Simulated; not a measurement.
# GaN under biaxial strain, [001] free, part 2 of 3

How do the gap, the valleys and the masses of GaN change in a film strained to its substrate, grown along [001]? The cell was relaxed beforehand at this level; its volume lies 0.5 % over that of the starting entry.

DFT r2SCAN, scalar-relativistic, plane waves, PAW; PAW set soft_1.

So far, gap on the ground-state mesh (eV): step 2 (tighter thresholds) 2.35; step 4 (band edges, strain +0 %) 2.35; step 6 (band edges, strain -0.5 %) 2.38; step 8 (band edges, strain +0.5 %) 2.32.

The database entry behind the starting cell differs from later determinations by our own check (about 0.3 % short, ideal inner coordinate), so it need not match the best structure at ambient conditions.

## Step 10: Band edges, strain -1 %

Contents of input.yaml:

```yaml
crystal:
  lattice:
    - [3.1513509959, 0.0, 0.0]
    - [-1.5756754979, 2.7291500187, 0.0]
    - [0.0, 0.0, 5.2081440358]
  atoms:
    - { symbol: Ga, position: [0.3333333333, 0.6666666667, 0.0003575784] }
    - { symbol: Ga, position: [0.6666666667, 0.3333333333, 0.5003575784] }
    - { symbol: "N", position: [0.3333333333, 0.6666666667, 0.3746424216] }
    - { symbol: "N", position: [0.6666666667, 0.3333333333, 0.8746424216] }
kpoints:
  mp_grid: { grid: [9, 9, 4] }
hamiltonian:
  xc: r2scan
  pseudopotentials: { kind: paw, paw: { folder: soft_1 } }
scf:
  occupations: { method: gaussian, width: 0.01 }
  n_extra_bands: 10
output:
  eigenvalues: true
  eigenstates:
    kpoints:
      - [0.0, 0.0, 0.0]
      - [0.004012425, -0.002006212, 0.0]
      - [0.0, 0.003474862, 0.0]
      - [0.0, 0.0, 0.006631215]
      - [0.002837213, 0.001038492, 0.0]
      - [0.002837213, -0.003875705, 0.0]
      - [0.002837213, -0.001418606, 0.004688977]
      - [0.002837213, -0.001418606, -0.004688977]
      [... 98 more points cut here ...]
basis:
  ecutwfc: 600.0
checkpoint:
  read: start.run
  write: ck
  compress: false
  write_wavefunctions: false
  write_every: 100000
```

Run with:

```console
dft run input.yaml --threads 4 --pin off --max-ram 9216MiB --backend cpu --events-out ev --progress --plain --runs-dir out
```

Numbers of over 12 decimals in the logs are rounded to 6 here.

What it wrote:

```text
[...]
Crystal: 4 atoms, lattice volume = 44.793 Å³
Basis set: ecut = 600 eV, 1521 PW (Γ), exchange–correlation on 108×108×180 points (64 copies of the dense FFT grid, shifted against one another)
Bands: 28, of which v1, the nominal top of the filled ones, is band 18 counted from 1 (17 counted from 0)
Symmetry: 12 space group operations
[...]
k-points: 36 of 324 (time reversal used)
[...]
--- Band table (eV; the first three rows and the last of 36) ---
  k-point 0: bands = [... 14 lower, 8.6918, 9.6051, 9.7383, 9.7383, 12.1356, 14.8166, 19.6593, 20.5458, ... 6 higher]
  k-point 1: bands = [... 14 lower, 8.8385, 8.8385, 9.5786, 9.5786, 13.3560, 14.8892, 19.2590, 19.9586, ... 6 higher]
  k-point 2: bands = [... 14 lower, 9.2020, 9.2020, 9.2020, 9.2020, 14.6450, 14.6450, 18.9341, 18.9341, ... 6 higher]
  k-point 35: bands = [... 14 lower, 5.3355, 5.3355, 8.0761, 8.0761, 16.7273, 16.7273, 17.5492, 17.5492, ... 6 higher]
[key lines of the parts left out:]
SCF converged after 2 iterations
Free energy (F): -8352.772591 eV
Fermi energy:    10.936954 eV
```

Wall time 16 s (4 threads of Intel Xeon at 2.50GHz (Skylake/Cascade Lake), shared host); peak memory 0.54 GiB.

Principal masses from central differences at 0.008 and 0.03 1/Å; none where several bands meet, where no mass tensor could be fitted or where the gap at the point is too small for a parabola. Band extrema:

```csv
band,point,k1,k2,k3,valleys in the zone,degeneracy,E - E_VBM (eV),direct gap there (eV),m1 (m_e),m2 (m_e),m3 (m_e),DOS mass of one valley (m_e),conductivity mass (m_e),non-parabolicity (1/eV)
conduction,Γ,0,0,0,1,1,2.397,2.397,0.17,0.197,0.197,0.187,0.187,-
valence,Γ,0,0,0,1,2,0,2.397,-,-,-,-,-,-
```

The gap is 2.397 eV, +45 meV against the first member of the series.

## Step 11: Cell, strain +1 %

The cell differs from the one that the last finished run ended in (a 3.151 → 3.215 Å, b 3.151 → 3.215 Å, c 5.208 → 5.159 Å).

Contents of input.yaml:

```yaml
crystal:
  lattice:
    - [3.2150146524, 0.0, 0.0]
    - [-1.6075073262, 2.7842843625, 0.0]
    - [0.0, 0.0, 5.1589610844]
  atoms:
    - { symbol: Ga, position: [0.3333333333, 0.6666666667, -0.000889747] }
    - { symbol: Ga, position: [0.6666666667, 0.3333333333, 0.499110253] }
    - { symbol: "N", position: [0.3333333333, 0.6666666667, 0.375889747] }
    - { symbol: "N", position: [0.6666666667, 0.3333333333, 0.875889747] }
kpoints:
  mp_grid: { grid: [9, 9, 4] }
hamiltonian:
  xc: r2scan
  pseudopotentials: { kind: paw, paw: { folder: soft_1 } }
scf:
  occupations: { method: gaussian, width: 0.02 }
output:
  forces: true
  stress: true
  eigenvalues: true
basis:
  ecutwfc: 600.0
relax:
  adjacent_minimum: "off"
  f_tol: 0.001
  max_steps: 60
```

What it wrote:

```text
[...]
Crystal: 4 atoms, lattice volume = 46.181 Å³
Basis set: ecut = 600 eV, 1545 PW (Γ), exchange–correlation on 108×108×180 points (64 copies of the dense FFT grid, shifted against one another)
Bands: 22, of which v1, the nominal top of the filled ones, is band 18 counted from 1 (17 counted from 0)
Symmetry: 12 space group operations
[...]
--- Relaxed structure (5 steps of the walk, 5 accepted, 0 SCFs on fresh bases) ---
  F+E_penalty+E_count = -8352.77313986 eV   max|allowed force component| = 5.219e-4 eV/Å
  atoms:
    - { symbol: Ga, position: [0.333333, 0.666667, -0.00207567] }
    - { symbol: Ga, position: [0.666667, 0.333333, 0.497924] }
    - { symbol: N, position: [0.333333, 0.666667, 0.377076] }
    - { symbol: N, position: [0.666667, 0.333333, 0.877076] }
[key lines of the parts left out:]
SCF converged after 2 iterations
Free energy (F): -8352.773140 eV
Fermi energy:    10.386884 eV
P = ⅓ Tr σ = -2.8765 GPa (-28.765 kbar)
```

The job ended after 33 s (4 threads; peak memory 0.5 GiB).

With a free strain of -0.47 %, built into this cell, the stress on the free axis is gone.

## Step 12: Band edges, strain +1 %

Contents of input.yaml:

```yaml
crystal:
  lattice:
    - [3.2150146524, 0.0, 0.0]
    - [-1.6075073262, 2.7842843625, 0.0]
    - [0.0, 0.0, 5.1589610844]
  atoms:
    - { symbol: Ga, position: [0.3333333333, 0.6666666667, -0.0020756725] }
    - { symbol: Ga, position: [0.6666666667, 0.3333333333, 0.4979243275] }
    - { symbol: "N", position: [0.3333333333, 0.6666666667, 0.3770756725] }
    - { symbol: "N", position: [0.6666666667, 0.3333333333, 0.8770756725] }
kpoints:
  mp_grid: { grid: [9, 9, 4] }
hamiltonian:
  xc: r2scan
  pseudopotentials: { kind: paw, paw: { folder: soft_1 } }
scf:
  occupations: { method: gaussian, width: 0.01 }
  n_extra_bands: 10
output:
  eigenvalues: true
  eigenstates:
    kpoints:
      - [0.0, 0.0, 0.0]
      - [0.004093484, -0.002046742, 0.0]
      - [0.0, 0.003545061, 0.0]
      - [0.0, 0.0, 0.006568593]
      - [0.00289453, 0.001059472, 0.0]
      - [0.00289453, -0.003954002, 0.0]
      - [0.00289453, -0.001447265, 0.004644697]
      - [0.00289453, -0.001447265, -0.004644697]
      [... 98 more points cut here ...]
basis:
  ecutwfc: 600.0
checkpoint:
  read: start.run
  write: ck
  compress: false
  write_wavefunctions: false
  write_every: 100000
```

What it wrote:

```text
[...]
Crystal: 4 atoms, lattice volume = 46.181 Å³
Basis set: ecut = 600 eV, 1545 PW (Γ), exchange–correlation on 108×108×180 points (64 copies of the dense FFT grid, shifted against one another)
Bands: 28, of which v1, the nominal top of the filled ones, is band 18 counted from 1 (17 counted from 0)
Symmetry: 12 space group operations
[...]
k-points: 36 of 324 (time reversal used)
[...]
--- Band table (eV; the first three rows and the last of 36) ---
  k-point 0: bands = [... 14 lower, 8.1256, 9.2159, 9.2159, 9.2646, 11.5091, 13.8121, 19.2388, 19.6239, ... 6 higher]
  k-point 1: bands = [... 14 lower, 8.2788, 8.2788, 9.0501, 9.0501, 12.7126, 13.9422, 18.7985, 19.5652, ... 6 higher]
  k-point 2: bands = [... 14 lower, 8.6580, 8.6580, 8.6580, 8.6580, 13.8707, 13.8707, 18.4135, 18.4135, ... 6 higher]
  k-point 35: bands = [... 14 lower, 5.0207, 5.0207, 7.8215, 7.8215, 16.2865, 16.2865, 17.1557, 17.1557, ... 6 higher]
[key lines of the parts left out:]
SCF converged after 2 iterations
Free energy (F): -8352.773140 eV
Fermi energy:    10.386885 eV
```

The job ended after 16 s (4 threads; peak memory 0.5 GiB).

Principal masses from central differences at 0.008 and 0.03 1/Å; none where several bands meet, where no mass tensor could be fitted or where the gap at the point is too small for a parabola; none for the valence maximum, since another band lies close below it and the curvature changes within a few kT or between the two step lengths. Band extrema:

| band | point | k1 | k2 | k3 | valleys in the zone | degeneracy | E - E_VBM (eV) | direct gap there (eV) | m1 (m_e) | m2 (m_e) | m3 (m_e) | DOS mass of one valley (m_e) | conductivity mass (m_e) | non-parabolicity (1/eV) |
| --- | --- | --- | --- | --- | --- | --- | --- | --- | --- | --- | --- | --- | --- | --- |
| conduction | Γ | 0 | 0 | 0 | 1 | 1 | 2.244 | 2.244 | 0.168 | 0.18 | 0.18 | 0.176 | 0.176 | - |
| valence | Γ | 0 | 0 | 0 | 1 | 1 | 0 | 2.244 | - | - | - | - | - | - |

The gap is 2.244 eV, -108 meV against the first member of the series.

## Step 13: Cell, strain -1.5 %

The cell differs from the one that the last finished run ended in (a 3.215 → 3.135 Å, b 3.215 → 3.135 Å, c 5.159 → 5.220 Å).

Contents of input.yaml:

```yaml
crystal:
  lattice:
    - [3.1354350818, 0.0, 0.0]
    - [-1.5677175409, 2.7153664327, 0.0]
    - [0.0, 0.0, 5.2204397737]
  atoms:
    - { symbol: Ga, position: [0.3333333333, 0.6666666667, -0.000889747] }
    - { symbol: Ga, position: [0.6666666667, 0.3333333333, 0.499110253] }
    - { symbol: "N", position: [0.3333333333, 0.6666666667, 0.375889747] }
    - { symbol: "N", position: [0.6666666667, 0.3333333333, 0.875889747] }
kpoints:
  mp_grid: { grid: [9, 9, 4] }
hamiltonian:
  xc: r2scan
  pseudopotentials: { kind: paw, paw: { folder: soft_1 } }
scf:
  occupations: { method: gaussian, width: 0.02 }
output:
  forces: true
  stress: true
  eigenvalues: true
basis:
  ecutwfc: 600.0
relax:
  adjacent_minimum: "off"
  f_tol: 0.001
  max_steps: 60
```

What it wrote:

```text
[...]
Crystal: 4 atoms, lattice volume = 44.446 Å³
Basis set: ecut = 600 eV, 1509 PW (Γ), exchange–correlation on 108×108×180 points (64 copies of the dense FFT grid, shifted against one another)
Bands: 22, of which v1, the nominal top of the filled ones, is band 18 counted from 1 (17 counted from 0)
Symmetry: 12 space group operations
[...]
--- Relaxed structure (6 steps of the walk, 6 accepted, 0 SCFs on fresh bases) ---
  F+E_penalty+E_count = -8352.75596146 eV   max|allowed force component| = 3.473e-4 eV/Å
  atoms:
    - { symbol: Ga, position: [0.333333, 0.666667, 0.000999301] }
    - { symbol: Ga, position: [0.666667, 0.333333, 0.500999] }
    - { symbol: N, position: [0.333333, 0.666667, 0.374001] }
    - { symbol: N, position: [0.666667, 0.333333, 0.874001] }
[key lines of the parts left out:]
SCF converged after 2 iterations
Free energy (F): -8352.755961 eV
Fermi energy:    11.083434 eV
P = ⅓ Tr σ = 4.7603 GPa (47.603 kbar)
```

Wall time 34 s (4 threads); peak memory 0.57 GiB; 1.9 min of CPU time.

With a free strain of +0.71 %, built into this cell, the stress on the free axis is gone.

## Step 14: Band edges, strain -1.5 %

Contents of input.yaml:

```yaml
crystal:
  lattice:
    - [3.1354350818, 0.0, 0.0]
    - [-1.5677175409, 2.7153664327, 0.0]
    - [0.0, 0.0, 5.2204397737]
  atoms:
    - { symbol: Ga, position: [0.3333333333, 0.6666666667, 0.0009993008] }
    - { symbol: Ga, position: [0.6666666667, 0.3333333333, 0.5009993008] }
    - { symbol: "N", position: [0.3333333333, 0.6666666667, 0.3740006992] }
    - { symbol: "N", position: [0.6666666667, 0.3333333333, 0.8740006992] }
kpoints:
  mp_grid: { grid: [9, 9, 4] }
hamiltonian:
  xc: r2scan
  pseudopotentials: { kind: paw, paw: { folder: soft_1 } }
scf:
  occupations: { method: gaussian, width: 0.01 }
  n_extra_bands: 10
output:
  eigenvalues: true
  eigenstates:
    kpoints:
      - [0.0, 0.0, 0.0]
      - [0.00399216, -0.00199608, 0.0]
      - [0.0, 0.003457312, 0.0]
      - [0.0, 0.0, 0.00664687]
      - [0.002822883, 0.001033247, 0.0]
      - [0.002822883, -0.00385613, 0.0]
      - [0.002822883, -0.001411442, 0.004700047]
      - [0.002822883, -0.001411442, -0.004700047]
      [... 98 more points cut here ...]
basis:
  ecutwfc: 600.0
checkpoint:
  read: start.run
  write: ck
  compress: false
  write_wavefunctions: false
  write_every: 100000
```

What it wrote:

```text
[...]
Crystal: 4 atoms, lattice volume = 44.446 Å³
Basis set: ecut = 600 eV, 1509 PW (Γ), exchange–correlation on 108×108×180 points (64 copies of the dense FFT grid, shifted against one another)
Bands: 28, of which v1, the nominal top of the filled ones, is band 18 counted from 1 (17 counted from 0)
Symmetry: 12 space group operations
[...]
k-points: 36 of 324 (time reversal used)
[...]
--- Band table (eV; the first three rows and the last of 36) ---
  k-point 0: bands = [... 14 lower, 8.8401, 9.6899, 9.8765, 9.8765, 12.2903, 15.0774, 19.7680, 20.7868, ... 6 higher]
  k-point 1: bands = [... 14 lower, 8.9854, 8.9854, 9.7182, 9.7182, 13.5187, 15.1348, 19.3782, 20.0666, ... 6 higher]
  k-point 2: bands = [... 14 lower, 9.3452, 9.3452, 9.3452, 9.3452, 14.8442, 14.8442, 19.0714, 19.0714, ... 6 higher]
  k-point 35: bands = [... 14 lower, 5.4199, 5.4199, 8.1432, 8.1432, 16.8412, 16.8412, 17.6467, 17.6467, ... 6 higher]
[key lines of the parts left out:]
SCF converged after 2 iterations
Free energy (F): -8352.755961 eV
Fermi energy:    11.083391 eV
```

It took 14 s on 4 threads; peak memory 0.54 GiB; 52 s of CPU time.

Principal masses from central differences at 0.008 and 0.03 1/Å; none where several bands meet, where no mass tensor could be fitted or where the gap at the point is too small for a parabola. Band extrema:

```csv
band,point,k1,k2,k3,valleys in the zone,degeneracy,E - E_VBM (eV),direct gap there (eV),m1 (m_e),m2 (m_e),m3 (m_e),DOS mass of one valley (m_e),conductivity mass (m_e),non-parabolicity (1/eV)
conduction,Γ,0,0,0,1,1,2.414,2.414,0.17,0.201,0.201,0.19,0.189,-
valence,Γ,0,0,0,1,2,0,2.414,-,-,-,-,-,-
```

The gap is 2.414 eV, +61 meV against the first member of the series.

## Step 15: Cell, strain +1.5 %

The cell differs from the one that the last finished run ended in (a 3.135 → 3.231 Å, b 3.135 → 3.231 Å, c 5.220 → 5.147 Å).

Contents of input.yaml:

```yaml
crystal:
  lattice:
    - [3.2309305665, 0.0, 0.0]
    - [-1.6154652832, 2.7980679485, 0.0]
    - [0.0, 0.0, 5.1470837116]
  atoms:
    - { symbol: Ga, position: [0.3333333333, 0.6666666667, -0.000889747] }
    - { symbol: Ga, position: [0.6666666667, 0.3333333333, 0.499110253] }
    - { symbol: "N", position: [0.3333333333, 0.6666666667, 0.375889747] }
    - { symbol: "N", position: [0.6666666667, 0.3333333333, 0.875889747] }
kpoints:
  mp_grid: { grid: [9, 9, 4] }
hamiltonian:
  xc: r2scan
  pseudopotentials: { kind: paw, paw: { folder: soft_1 } }
scf:
  occupations: { method: gaussian, width: 0.02 }
output:
  forces: true
  stress: true
  eigenvalues: true
basis:
  ecutwfc: 600.0
relax:
  adjacent_minimum: "off"
  f_tol: 0.001
  max_steps: 60
```

What it wrote:

```text
[...]
Crystal: 4 atoms, lattice volume = 46.532 Å³
Basis set: ecut = 600 eV, 1557 PW (Γ), exchange–correlation on 108×108×180 points (64 copies of the dense FFT grid, shifted against one another)
Bands: 22, of which v1, the nominal top of the filled ones, is band 18 counted from 1 (17 counted from 0)
Symmetry: 12 space group operations
[...]
--- Relaxed structure (5 steps of the walk, 5 accepted, 0 SCFs on fresh bases) ---
  F+E_penalty+E_count = -8352.75783444 eV   max|allowed force component| = 1.809e-4 eV/Å
  atoms:
    - { symbol: Ga, position: [0.333333, 0.666667, -0.00263087] }
    - { symbol: Ga, position: [0.666667, 0.333333, 0.497369] }
    - { symbol: N, position: [0.333333, 0.666667, 0.377631] }
    - { symbol: N, position: [0.666667, 0.333333, 0.877631] }
[key lines of the parts left out:]
SCF converged after 2 iterations
Free energy (F): -8352.757834 eV
Fermi energy:    10.263611 eV
P = ⅓ Tr σ = -4.2434 GPa (-42.434 kbar)
```

It took 28 s on 4 threads; peak memory 0.51 GiB; 93 s of CPU time.

With a free strain of -0.70 %, built into this cell, the stress on the free axis is gone.

## Step 16: Band edges, strain +1.5 %

Contents of input.yaml:

```yaml
crystal:
  lattice:
    - [3.2309305665, 0.0, 0.0]
    - [-1.6154652832, 2.7980679485, 0.0]
    - [0.0, 0.0, 5.1470837116]
  atoms:
    - { symbol: Ga, position: [0.3333333333, 0.6666666667, -0.0026308742] }
    - { symbol: Ga, position: [0.6666666667, 0.3333333333, 0.4973691258] }
    - { symbol: "N", position: [0.3333333333, 0.6666666667, 0.3776308742] }
    - { symbol: "N", position: [0.6666666667, 0.3333333333, 0.8776308742] }
kpoints:
  mp_grid: { grid: [9, 9, 4] }
hamiltonian:
  xc: r2scan
  pseudopotentials: { kind: paw, paw: { folder: soft_1 } }
scf:
  occupations: { method: gaussian, width: 0.01 }
  n_extra_bands: 10
output:
  eigenvalues: true
  eigenstates:
    kpoints:
      - [0.0, 0.0, 0.0]
      - [0.004113749, -0.002056874, 0.0]
      - [0.0, 0.003562611, 0.0]
      - [0.0, 0.0, 0.006553471]
      - [0.00290886, 0.001064716, 0.0]
      - [0.00290886, -0.003973576, 0.0]
      - [0.00290886, -0.00145443, 0.004634003]
      - [0.00290886, -0.00145443, -0.004634003]
      [... 98 more points cut here ...]
basis:
  ecutwfc: 600.0
checkpoint:
  read: start.run
  write: ck
  compress: false
  write_wavefunctions: false
  write_every: 100000
```

What it wrote:

```text
[...]
Crystal: 4 atoms, lattice volume = 46.532 Å³
Basis set: ecut = 600 eV, 1557 PW (Γ), exchange–correlation on 108×108×180 points (64 copies of the dense FFT grid, shifted against one another)
Bands: 28, of which v1, the nominal top of the filled ones, is band 18 counted from 1 (17 counted from 0)
Symmetry: 12 space group operations
[...]
k-points: 36 of 324 (time reversal used)
[...]
--- Band table (eV; the first three rows and the last of 36) ---
  k-point 0: bands = [... 14 lower, 7.9898, 9.0917, 9.0917, 9.1775, 11.3497, 13.5698, 19.1347, 19.4025, ... 6 higher]
  k-point 1: bands = [... 14 lower, 8.1447, 8.1447, 8.9242, 8.9242, 12.5527, 13.7137, 18.6849, 19.4731, ... 6 higher]
  k-point 2: bands = [... 14 lower, 8.5280, 8.5280, 8.5280, 8.5280, 13.6822, 13.6822, 18.2879, 18.2879, ... 6 higher]
  k-point 35: bands = [... 14 lower, 4.9468, 4.9468, 7.7592, 7.7592, 16.1775, 16.1775, 17.0544, 17.0544, ... 6 higher]
[key lines of the parts left out:]
SCF converged after 2 iterations
Free energy (F): -8352.757834 eV
Fermi energy:    10.263612 eV
```

Elapsed: 14 s, on 4 threads; peak memory 0.5 GiB.

Principal masses from central differences at 0.008 and 0.03 1/Å; none where several bands meet, where no mass tensor could be fitted or where the gap at the point is too small for a parabola. Band extrema:

```csv
band,point,k1,k2,k3,valleys in the zone,degeneracy,E - E_VBM (eV),direct gap there (eV),m1 (m_e),m2 (m_e),m3 (m_e),DOS mass of one valley (m_e),conductivity mass (m_e),non-parabolicity (1/eV)
conduction,Γ,0,0,0,1,1,2.172,2.172,0.167,0.176,0.176,0.173,0.173,-
valence,Γ,0,0,0,1,1,0,2.172,0.15,2.16,2.16,0.887,0.395,-
```

The gap is 2.172 eV, -180 meV against the first member of the series.

## Step 17: Cell, strain -2 %

The cell differs from the one that the last finished run ended in (a 3.231 → 3.120 Å, b 3.231 → 3.120 Å, c 5.147 → 5.233 Å).

Contents of input.yaml:

```yaml
crystal:
  lattice:
    - [3.1195191676, 0.0, 0.0]
    - [-1.5597595838, 2.7015828468, 0.0]
    - [0.0, 0.0, 5.2330637149]
  atoms:
    - { symbol: Ga, position: [0.3333333333, 0.6666666667, -0.000889747] }
    - { symbol: Ga, position: [0.6666666667, 0.3333333333, 0.499110253] }
    - { symbol: "N", position: [0.3333333333, 0.6666666667, 0.375889747] }
    - { symbol: "N", position: [0.6666666667, 0.3333333333, 0.875889747] }
kpoints:
  mp_grid: { grid: [9, 9, 4] }
hamiltonian:
  xc: r2scan
  pseudopotentials: { kind: paw, paw: { folder: soft_1 } }
scf:
  occupations: { method: gaussian, width: 0.02 }
output:
  forces: true
  stress: true
  eigenvalues: true
basis:
  ecutwfc: 600.0
relax:
  adjacent_minimum: "off"
  f_tol: 0.001
  max_steps: 60
```

What it wrote:

```text
[...]
Crystal: 4 atoms, lattice volume = 44.102 Å³
Basis set: ecut = 600 eV, 1497 PW (Γ), exchange–correlation on 100×100×180 points (64 copies of the dense FFT grid, shifted against one another)
Bands: 22, of which v1, the nominal top of the filled ones, is band 18 counted from 1 (17 counted from 0)
Symmetry: 12 space group operations
[...]
--- Relaxed structure (5 steps of the walk, 5 accepted, 0 SCFs on fresh bases) ---
  F+E_penalty+E_count = -8352.73233227 eV   max|allowed force component| = 2.427e-5 eV/Å
  atoms:
    - { symbol: Ga, position: [0.333333, 0.666667, 0.00166709] }
    - { symbol: Ga, position: [0.666667, 0.333333, 0.501667] }
    - { symbol: N, position: [0.333333, 0.666667, 0.373333] }
    - { symbol: N, position: [0.666667, 0.333333, 0.873333] }
[key lines of the parts left out:]
SCF converged after 2 iterations
Free energy (F): -8352.732332 eV
Fermi energy:    11.229667 eV
P = ⅓ Tr σ = 6.4519 GPa (64.519 kbar)
```

Wall time 26 s (4 threads); peak memory 0.56 GiB.

With a free strain of +0.95 %, built into this cell, the stress on the free axis is gone.

[end of part 2 of 3]

[Launcher and loader lines and one remark on files are left out of these logs.]

[Logs are printed without paths, hosts, clocks, repeated set-up lines and the standing remarks that a program may print on its own settings, such as how far it seeks lower states.]

[Hosts, paths, dates, database ids (printed as entryN), source tags and the programs' standing remarks are cut or masked in the printed files.]
